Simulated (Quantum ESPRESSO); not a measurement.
# How CsGeCl3 (R3m) screens a charge (Quantum ESPRESSO)

Aim: the relaxed cell of CsGeCl3 (R3m) and its electronic and static dielectric tensors, which screen a charged defect from its periodic copies.

Main program and level: Quantum ESPRESSO 7.5; Quantum ESPRESSO plane-wave DFT, PBEsol, GBRV 1.5 PBEsol potentials.

## Step 1: The starting structure

Symmetry: R3m, No. 160, trigonal system. The conventional cell has a = 7.694 Å, b = 7.694 Å, c = 9.535 Å, α = 90.00°, β = 90.00°, γ = 120.00°. Nearest to Cs lie 12 Cl at 3.86 to 3.90 Å. Nearest to Ge lie 3 Cl at 2.37 Å. Nearest to Cl lie 2 Ge at 2.37 to 3.10 Å and 4 Cs at 3.86 to 3.90 Å. Farther neighbours and most contacts between anions are not listed.

## Step 2: Relaxing cell and atoms

Linear response needs a structure at rest, so cell and atoms are relaxed first, and a last SCF run takes the basis of the final cell.

Input file pw.in:

```
&CONTROL
  calculation = 'vc-relax'
  prefix = 'pwscf'
  outdir = './tmp'
  pseudo_dir = './pseudo'
  tprnfor = .true.
  tstress = .true.
  disk_io = 'low'
  nstep = 70
  forc_conv_thr = 0.00019
  etot_conv_thr = 0.0001
/
&SYSTEM
  ibrav = 0
  nat = 5
  ntyp = 3
  ecutwfc = 40
  ecutrho = 324
  nbnd = 26
  occupations = 'fixed'
/
&ELECTRONS
  conv_thr = 5d-09
  electron_maxstep = 100
  mixing_beta = 0.5
/
&IONS
  ion_dynamics = 'bfgs'
/
&CELL
  press_conv_thr = 0.3
/
ATOMIC_SPECIES
Cs   132.9055 cs_pbesol_v1.uspp.F.UPF
Ge    72.6300 ge_pbesol_v1.4.uspp.F.UPF
Cl    35.4500 cl_pbesol_v1.4.uspp.F.UPF
CELL_PARAMETERS angstrom
   3.8468164000    2.2209605000    3.1783005000
  -3.8468164000    2.2209605000    3.1783005000
   0.0000000000   -4.4419210000    3.1783005000
ATOMIC_POSITIONS crystal
Cs     0.9984033500    0.9984033500    0.9984033500
Ge     0.5155331500    0.5155331500    0.5155331500
Cl     0.4967126700    0.4967126700    0.9486381700
Cl     0.4967126700    0.9486381700    0.4967126700
Cl     0.9486381700    0.4967126700    0.4967126700
K_POINTS automatic
5 5 5 0 0 0
```

Launch:

```sh
$ OMP_NUM_THREADS=1 mpirun -n 4 pw.x -nk 4 -in pw.in > pw.out
```

What it wrote:

```text
[shortened: banners, details of potentials and solvers, and blank lines are left out]
     Message from routine setup:
     using ibrav=0 with symmetry is DISCOURAGED, use correct ibrav instead
     K-points division:     npool     =       4
     G-vector sticks info
     bravais-lattice index     =            0
     lattice parameter (alat)  =      10.3215  a.u.
     unit-cell volume          =    1099.4743 (a.u.)^3
     number of atoms/cell      =            5
     number of atomic types    =            3
     number of electrons       =        44.00
     number of Kohn-Sham states=           26
     kinetic-energy cutoff     =      40.0000  Ry
     charge density cutoff     =     324.0000  Ry
     scf convergence threshold =      5.0E-09
     mixing beta               =       0.5000
     number of iterations used =            8  plain     mixing
     energy convergence thresh.=      1.0E-04
     force convergence thresh. =      1.9E-04
     press convergence thresh. =      3.0E-01
     Exchange-correlation= SLA  PW   PSX  PSC
                           (   1   4  10   8   0   0   0)
     nstep                     =           70
     crystal axes: (cart. coord. in units of alat)
               a(1) = (   0.704301   0.406628   0.581905 )
               a(2) = (  -0.704301   0.406628   0.581905 )
               a(3) = (   0.000000  -0.813257   0.581905 )
     PseudoPot. # 1 for Cs read from file:
     cs_pbesol_v1.uspp.F.UPF
     Pseudo is Ultrasoft + core correction, Zval =  9.0
[...]
PseudoPot. # 2 for Ge read from file:
     ge_pbesol_v1.4.uspp.F.UPF
     Pseudo is Ultrasoft + core correction, Zval = 14.0
[...]
PseudoPot. # 3 for Cl read from file:
     cl_pbesol_v1.4.uspp.F.UPF
     Pseudo is Ultrasoft + core correction, Zval =  7.0
[...]
atomic species   valence    mass     pseudopotential
     Cs                9.00   132.90550     Cs( 1.00)
     Ge               14.00    72.63000     Ge( 1.00)
     Cl                7.00    35.45000     Cl( 1.00)
      6 Sym. Ops. (no inversion) found
     site n.     atom                  positions (alat units)
         1        Cs     tau(   1) = (   0.0000000  -0.0000000   1.7429270  )
         2        Ge     tau(   2) = (  -0.0000000   0.0000000   0.8999736  )
[...]
number of k points=    19
                       cart. coord. in units 2pi/alat
        k(    1) = (   0.0000000   0.0000000   0.0000000), wk =   0.0160000
        k(    2) = (   0.0000000  -0.1639498   0.1145663), wk =   0.0960000
[...]
Dense  grid:   108287 G-vectors     FFT dimensions: (  60,  60,  60)
     Smooth grid:    37603 G-vectors     FFT dimensions: (  45,  45,  45)
     starting charge      43.9614, renormalised to      44.0000
     Self-consistent Calculation
     iteration #  1     ecut=    40.00 Ry     beta= 0.50
     total energy              =    -376.15893026 Ry
     estimated scf accuracy    <       0.12265021 Ry
     iteration #  2     ecut=    40.00 Ry     beta= 0.50
[...]
total energy              =    -376.18991307 Ry
     estimated scf accuracy    <       0.00000002 Ry
     iteration #  9     ecut=    40.00 Ry     beta= 0.50
[...]
k = 0.0000 0.0000 0.0000 (  4717 PWs)   bands (ev):
   -20.8666 -20.8666 -20.8315 -20.8315 -20.8123 -17.5228 -11.9063 -11.0691
   -11.0691  -4.3263  -4.3223  -4.3223  -3.4680  -1.3080  -1.3080  -0.4134
[...]
k = 0.0000-0.1639 0.1146 (  4698 PWs)   bands (ev):
   -20.8666 -20.8663 -20.8315 -20.8314 -20.8123 -17.5215 -11.8700 -11.1145
   -11.0679  -4.3232  -4.3116  -4.3044  -3.7006  -1.2892  -1.1930  -0.1311
[...]
[... the bands of further k-points are left out ...]
     highest occupied, lowest unoccupied level (ev):     3.2783    6.0181
!    total energy              =    -376.18991307 Ry
     estimated scf accuracy    <          2.9E-10 Ry
[...]
convergence has been achieved in   9 iterations
     Forces acting on atoms (cartesian axes, Ry/au):
     atom    1 type  1   force =    -0.00000000    0.00000000   -0.00024486
     atom    2 type  2   force =    -0.00000000   -0.00000000   -0.00731675
[...]
Total force =     0.011067     Total SCF correction =     0.000021
          total   stress  (Ry/bohr**3)                   (kbar)     P=       -5.69
  -0.00003734  -0.00000000  -0.00000000           -5.49       -0.00       -0.00
   0.00000000  -0.00003734  -0.00000000            0.00       -5.49       -0.00
[...]
number of scf cycles    =   1
     number of bfgs steps    =   0
     enthalpy           new  =    -376.1899130746 Ry
     new trust radius        =       0.0073167522 bohr
[...]
new unit-cell volume =   1096.29046 a.u.^3 (   162.45349 Ang^3 )
[...]
CELL_PARAMETERS (angstrom)
   3.843224947   2.218886974   3.175022444
  -3.843224947   2.218886974   3.175022444
[...]
ATOMIC_POSITIONS (crystal)
Cs               0.9983897603        0.9983897603        0.9983897603
Ge               0.5151270778        0.5151270778        0.5151270778
[...]
Self-consistent Calculation
     iteration #  1     ecut=    40.00 Ry     beta= 0.50
     total energy              =    -376.19015290 Ry
     estimated scf accuracy    <       0.00000603 Ry
[... 132 further cycles ...]
     iteration #  2     ecut=    40.00 Ry     beta= 0.50
[...]
total energy              =    -376.19401232 Ry
     estimated scf accuracy    <          5.2E-10 Ry
     iteration # 11     ecut=    40.00 Ry     beta= 0.50
     End of self-consistent calculation
          k = 0.0000 0.0000 0.0000 (  4217 PWs)   bands (ev):
   -20.0938 -20.0938 -20.0696 -20.0696 -20.0593 -16.4061 -11.1183 -10.2056
   -10.2056  -3.2740  -3.2702  -3.2702  -2.1840  -0.6834  -0.6834  -0.0915
[...]
k = 0.0000-0.1694 0.1189 (  4221 PWs)   bands (ev):
   -20.0938 -20.0931 -20.0697 -20.0696 -20.0593 -16.4036 -11.0664 -10.2741
   -10.2039  -3.2557  -3.2485  -3.2382  -2.6162  -0.6694  -0.6067   0.5023
[...]
[... the bands of further k-points are left out ...]
     highest occupied, lowest unoccupied level (ev):     4.2920    6.6278
!    total energy              =    -376.19401232 Ry
     estimated scf accuracy    <          6.1E-12 Ry
     The total energy is the sum of the following terms:
     one-electron contribution =    -200.49502077 Ry
     hartree contribution      =     124.21197882 Ry
     xc contribution           =    -115.71907098 Ry
     ewald contribution        =    -184.19189940 Ry
     convergence has been achieved in  11 iterations
     Forces acting on atoms (cartesian axes, Ry/au):
     atom    1 type  1   force =     0.00000000   -0.00000000   -0.00006799
     atom    2 type  2   force =    -0.00000000   -0.00000000   -0.00008555
[...]
Total force =     0.000220     Total SCF correction =     0.000005
          total   stress  (Ry/bohr**3)                   (kbar)     P=        0.38
   0.00000296   0.00000000   0.00000000            0.44        0.00        0.00
   0.00000000   0.00000296   0.00000000            0.00        0.44        0.00
[...]
JOB DONE.
```

Wall time 13 min (4 MPI ranks of Intel Xeon Platinum 8259CL at 2.50GHz (Skylake/Cascade Lake), shared host); peak memory 0.79 GiB.

The volume goes from 162.93 to 146.99 Å³, a change of -9.8 %.

## Step 3: Response to a field and to displacements

After an SCF run on the relaxed cell, ph.x solves the response to a uniform field (electronic tensor, Born charges) and to each displacement at the zone centre; dynmat.x imposes the sum rule and adds the polar modes' share, which gives the static tensor.

Input file pw.in:

```
&CONTROL
  calculation = 'scf'
  prefix = 'pwscf'
  outdir = './tmp'
  pseudo_dir = './pseudo'
  tprnfor = .true.
  disk_io = 'low'
/
&SYSTEM
  ibrav = 0
  nat = 5
  ntyp = 3
  ecutwfc = 40
  ecutrho = 324
  nbnd = 26
  occupations = 'fixed'
/
&ELECTRONS
  conv_thr = 5d-09
  electron_maxstep = 100
  mixing_beta = 0.5
/
ATOMIC_SPECIES
Cs   132.9055 cs_pbesol_v1.uspp.F.UPF
Ge    72.6300 ge_pbesol_v1.4.uspp.F.UPF
Cl    35.4500 cl_pbesol_v1.4.uspp.F.UPF
CELL_PARAMETERS angstrom
   3.7221748169    2.1489986490    3.0627614236
  -3.7221748169    2.1489986490    3.0627614236
   0.0000000000   -4.2979972980    3.0627614236
ATOMIC_POSITIONS crystal
Cs     0.9951998462    0.9951998462    0.9951998462
Ge     0.5073156623    0.5073156623    0.5073156623
Cl     0.4929703301    0.4929703301    0.9675438413
Cl     0.4929703299    0.9675438414    0.4929703301
Cl     0.9675438414    0.4929703299    0.4929703301
K_POINTS automatic
4 4 4 0 0 0
```

Input file ph.in:

```
dielectric tensors
&INPUTPH
  prefix = 'pwscf'
  outdir = './tmp'
  tr2_ph = 1d-15
  epsil = .true.
  trans = .true.
  fildyn = 'dyn'
  alpha_mix(1) = 0.5
/
0.0 0.0 0.0
```

Input file dynmat.in:

```
&INPUT
  fildyn = 'dyn'
  asr = 'crystal'
  lperm = .true.
/
```

Launch:

```sh
$ OMP_NUM_THREADS=1 mpirun -n 4 pw.x -nk 4 -in pw.in > pw.out
$ OMP_NUM_THREADS=1 mpirun -n 4 ph.x -nk 4 -in ph.in > ph.out
$ OMP_NUM_THREADS=1 dynmat.x -in dynmat.in > dynmat.out
```

What it wrote:

```text
[shortened: banners, details of potentials and solvers, and blank lines are left out]
[banner, memory and clock lines left out]
     ./tmp/pwscf.save/
     IMPORTANT: XC functional enforced from input :
     Exchange-correlation= PBESOL
                           (   1   4  10   8   0   0   0)
     Any further DFT definition will be discarded
     Please, verify this is what you really want
     G-vector sticks info
     Number and degeneracy of irreps per q-point
       N         xq(1)         xq(2)         xq(3)   N irreps
       1   0.000000000   0.000000000   0.000000000      10
        1   1   1   1   1   2   2   2   2   2
     Calculation of q =    0.0000000   0.0000000   0.0000000
     dielectric tensors
     bravais-lattice index     =            0
     lattice parameter (alat)  =       9.9733  a.u.
     unit-cell volume          =     991.9595 (a.u.)^3
     number of atoms/cell      =            5
     number of atomic types    =            3
     kinetic-energy cut-off    =      40.0000  Ry
     charge density cut-off    =     324.0000  Ry
     convergence threshold     =      1.0E-15
     beta                      =       0.5000
     number of iterations used =            4
     Exchange-correlation= PBESOL
                           (   1   4  10   8   0   0   0)
     crystal axes: (cart. coord. in units of alat)
               a(1) = (  0.7053  0.4072  0.5803 )
               a(2) = ( -0.7053  0.4072  0.5803 )
               a(3) = (  0.0000 -0.8144  0.5803 )
     Atoms inside the unit cell:
     site n.  atom      mass           positions (alat units)
        1  Cs    132.9055   tau(    1) = (   -0.00000   -0.00000    1.73263  )
        2  Ge     72.6300   tau(    2) = (    0.00000    0.00000    0.88323  )
        3  Cl     35.4500   tau(    3) = (   -0.00000   -0.38648    1.13367  )
        4  Cl     35.4500   tau(    4) = (   -0.33470    0.19324    1.13367  )
        5  Cl     35.4500   tau(    5) = (    0.33470    0.19324    1.13367  )
     Computing dynamical matrix for
                    q = (   0.0000000   0.0000000   0.0000000 )
      7 Sym.Ops. (with q -> -q+G )
     G cutoff =  816.3182  (  97809 G-vectors)     FFT grid: ( 60, 60, 60)
     G cutoff =  403.1201  (  33905 G-vectors)  smooth grid: ( 45, 45, 45)
     number of k points=    13
                       cart. coord. in units 2pi/alat
        k(    1) = (   0.0000000   0.0000000   0.0000000), wk =   0.0312500
[... left out ...]
     PseudoPot. # 1 for Cs read from file:
     cs_pbesol_v1.uspp.F.UPF
     Pseudo is Ultrasoft + core correction, Zval =  9.0
[...]
PseudoPot. # 2 for Ge read from file:
     ge_pbesol_v1.4.uspp.F.UPF
     Pseudo is Ultrasoft + core correction, Zval = 14.0
[...]
PseudoPot. # 3 for Cl read from file:
     cl_pbesol_v1.4.uspp.F.UPF
     Pseudo is Ultrasoft + core correction, Zval =  7.0
[...]
Mode symmetry, C_3v (3m)   point group:
     Electric field:
     Dielectric constant
     Born effective charges as d Force / d E
     Atomic displacements:
     There are   10 irreducible representations
     Representation     1      1 modes -  To be done
[... left out ...]
      Ez  (        1.79337       -1.03540       -1.88884 )
           atom    5  Cl    Mean Z*:       -1.92575
      Ex  (       -2.73342       -1.36697       -1.94641 )
      Ey  (       -1.36697       -1.15498       -1.12376 )
      Ez  (       -1.79337       -1.03540       -1.88884 )
          Effective charges Sum: Mean:       -0.76533
             -0.75917        0.00000        0.00000
[... left out ...]
          Effective charges (d Force / dE) in cartesian axis with asr applied:
           atom    1  Cs    Mean Z*:        1.49006
      E*x (        1.48890        0.00000       -0.00000 )
      E*y (       -0.00000        1.48890       -0.00000 )
      E*z (       -0.00000        0.00000        1.49239 )
           atom    2  Ge    Mean Z*:        3.82798
      E*x (        3.88820       -0.00000        0.00000 )
      E*y (       -0.00000        3.88820       -0.00000 )
      E*z (       -0.00000       -0.00000        3.70754 )
           atom    3  Cl    Mean Z*:       -1.77268
      E*x (       -0.21393       -0.00000       -0.00000 )
      E*y (       -0.00000       -3.37081        2.24752 )
      E*z (       -0.00000        2.07080       -1.73331 )
           atom    4  Cl    Mean Z*:       -1.77268
      E*x (       -2.58159        1.36697        1.94641 )
      E*y (        1.36697       -1.00315       -1.12376 )
      E*z (        1.79337       -1.03540       -1.73331 )
           atom    5  Cl    Mean Z*:       -1.77268
      E*x (       -2.58159       -1.36697       -1.94641 )
      E*y (       -1.36697       -1.00315       -1.12376 )
      E*z (       -1.79337       -1.03540       -1.73331 )
     Representation #   1 mode #   1
     Self-consistent Calculation
[... left out ...]
     Self-consistent Calculation
[... left out ...]
     Self-consistent Calculation
[... left out ...]
          Dielectric constant in cartesian axis
          (       7.316782367      -0.000000000       0.000000000 )
          (      -0.000000000       7.316782270      -0.000000000 )
          (      -0.000000000      -0.000000000       7.111454956 )
[... left out ...]
     freq (    1) =       0.164980 [THz] =       5.503152 [cm-1]
     freq (    2) =       0.458802 [THz] =      15.304004 [cm-1]
     freq (    3) =       0.458803 [THz] =      15.304004 [cm-1]
     freq (    4) =       1.317059 [THz] =      43.932348 [cm-1]
     freq (    5) =       1.464295 [THz] =      48.843616 [cm-1]
     freq (    6) =       1.464295 [THz] =      48.843617 [cm-1]
     freq (    7) =       2.007266 [THz] =      66.955181 [cm-1]
     freq (    8) =       2.224794 [THz] =      74.211138 [cm-1]
     freq (    9) =       2.224794 [THz] =      74.211138 [cm-1]
     freq (   10) =       2.910431 [THz] =      97.081526 [cm-1]
     freq (   11) =       2.910431 [THz] =      97.081526 [cm-1]
     freq (   12) =       3.469181 [THz] =     115.719427 [cm-1]
     freq (   13) =       4.133039 [THz] =     137.863348 [cm-1]
     freq (   14) =       4.133039 [THz] =     137.863349 [cm-1]
     freq (   15) =       5.062300 [THz] =     168.860150 [cm-1]
[... left out ...]
     freq (   1-   1) =          5.5  [cm-1]   --> A_1  L_1        I+R
     freq (   2-   3) =         15.3  [cm-1]   --> E    L_3        I+R
     freq (   4-   4) =         43.9  [cm-1]   --> A_1  L_1        I+R
     freq (   5-   6) =         48.8  [cm-1]   --> E    L_3        I+R
     freq (   7-   7) =         67.0  [cm-1]   --> A_2  L_2
     freq (   8-   9) =         74.2  [cm-1]   --> E    L_3        I+R
     freq (  10-  11) =         97.1  [cm-1]   --> E    L_3        I+R
     freq (  12-  12) =        115.7  [cm-1]   --> A_1  L_1        I+R
     freq (  13-  14) =        137.9  [cm-1]   --> E    L_3        I+R
     freq (  15-  15) =        168.9  [cm-1]   --> A_1  L_1        I+R
```

Run time: 26 min. Hardware: 4 MPI ranks; peak memory 0.75 GiB; 1.8 h of CPU time.

dynmat.x ends with

```
# mode   [cm-1]    [THz]      IR
    1     -0.00   -0.0000    0.0000
    2      0.00    0.0000    0.0000
    3      0.00    0.0000    0.0000
    4     43.68    1.3096    0.7594
    5     46.82    1.4037    0.8806
    6     46.82    1.4037    0.8806
    7     66.96    2.0073    0.0000
    8     74.29    2.2273    0.2094
    9     74.29    2.2273    0.2094
   10     97.30    2.9171    0.3221
   11     97.30    2.9171    0.3221
   12    115.79    3.4713    0.0318
   13    138.65    4.1567   19.8428
   14    138.65    4.1567   19.8428
   15    168.97    5.0656   18.2001

Electronic dielectric permittivity tensor (relative, adimensional)
         7.316782   -0.000000   -0.000000
        -0.000000    7.316782   -0.000000
         0.000000   -0.000000    7.111455

 ... with zone-center polar mode contributions
        29.165506    0.000000    0.000000
         0.000000   29.165515   -0.000001
         0.000000   -0.000001   22.169072
```

Electronic dielectric tensor:

```
7.32 0.00 0.00
0.00 7.32 0.00
0.00 0.00 7.11
```

Static dielectric tensor:

```
29.17  0.00  0.00
 0.00 29.17  0.00
 0.00  0.00 22.17
```

Optical modes at the zone centre without the long-range field (cm⁻¹): 44, 47, 47, 67, 74, 74, 97, 97, 116, 139, 139, 169.

## Step 4: What came out

- electronic dielectric constant, mean: 7.25
- static dielectric constant, mean: 26.83
- lowest optical mode: 44 cm⁻¹
- highest optical mode without the long-range field: 169 cm⁻¹

What this shows: The electrons alone screen by 7.25 on average and the ions raise this to 26.83, so the ions give 73 % of the static constant. The static tensor is anisotropic, from 22.17 to 29.17. All optical modes are real, so the cell is stable against zone-centre distortions; other wavevectors weren't tested. A semilocal functional tends to give too large an electronic constant, the mesh wasn't converged for it, and all is harmonic and at 0 K.

[Logs are printed without paths, hosts, clocks, repeated set-up lines and the standing remarks that a program may print on its own settings, such as how far it seeks lower states.]

[Hosts, paths, dates, database ids (printed as entryN), source tags and the programs' standing remarks are cut or masked in the printed files.]
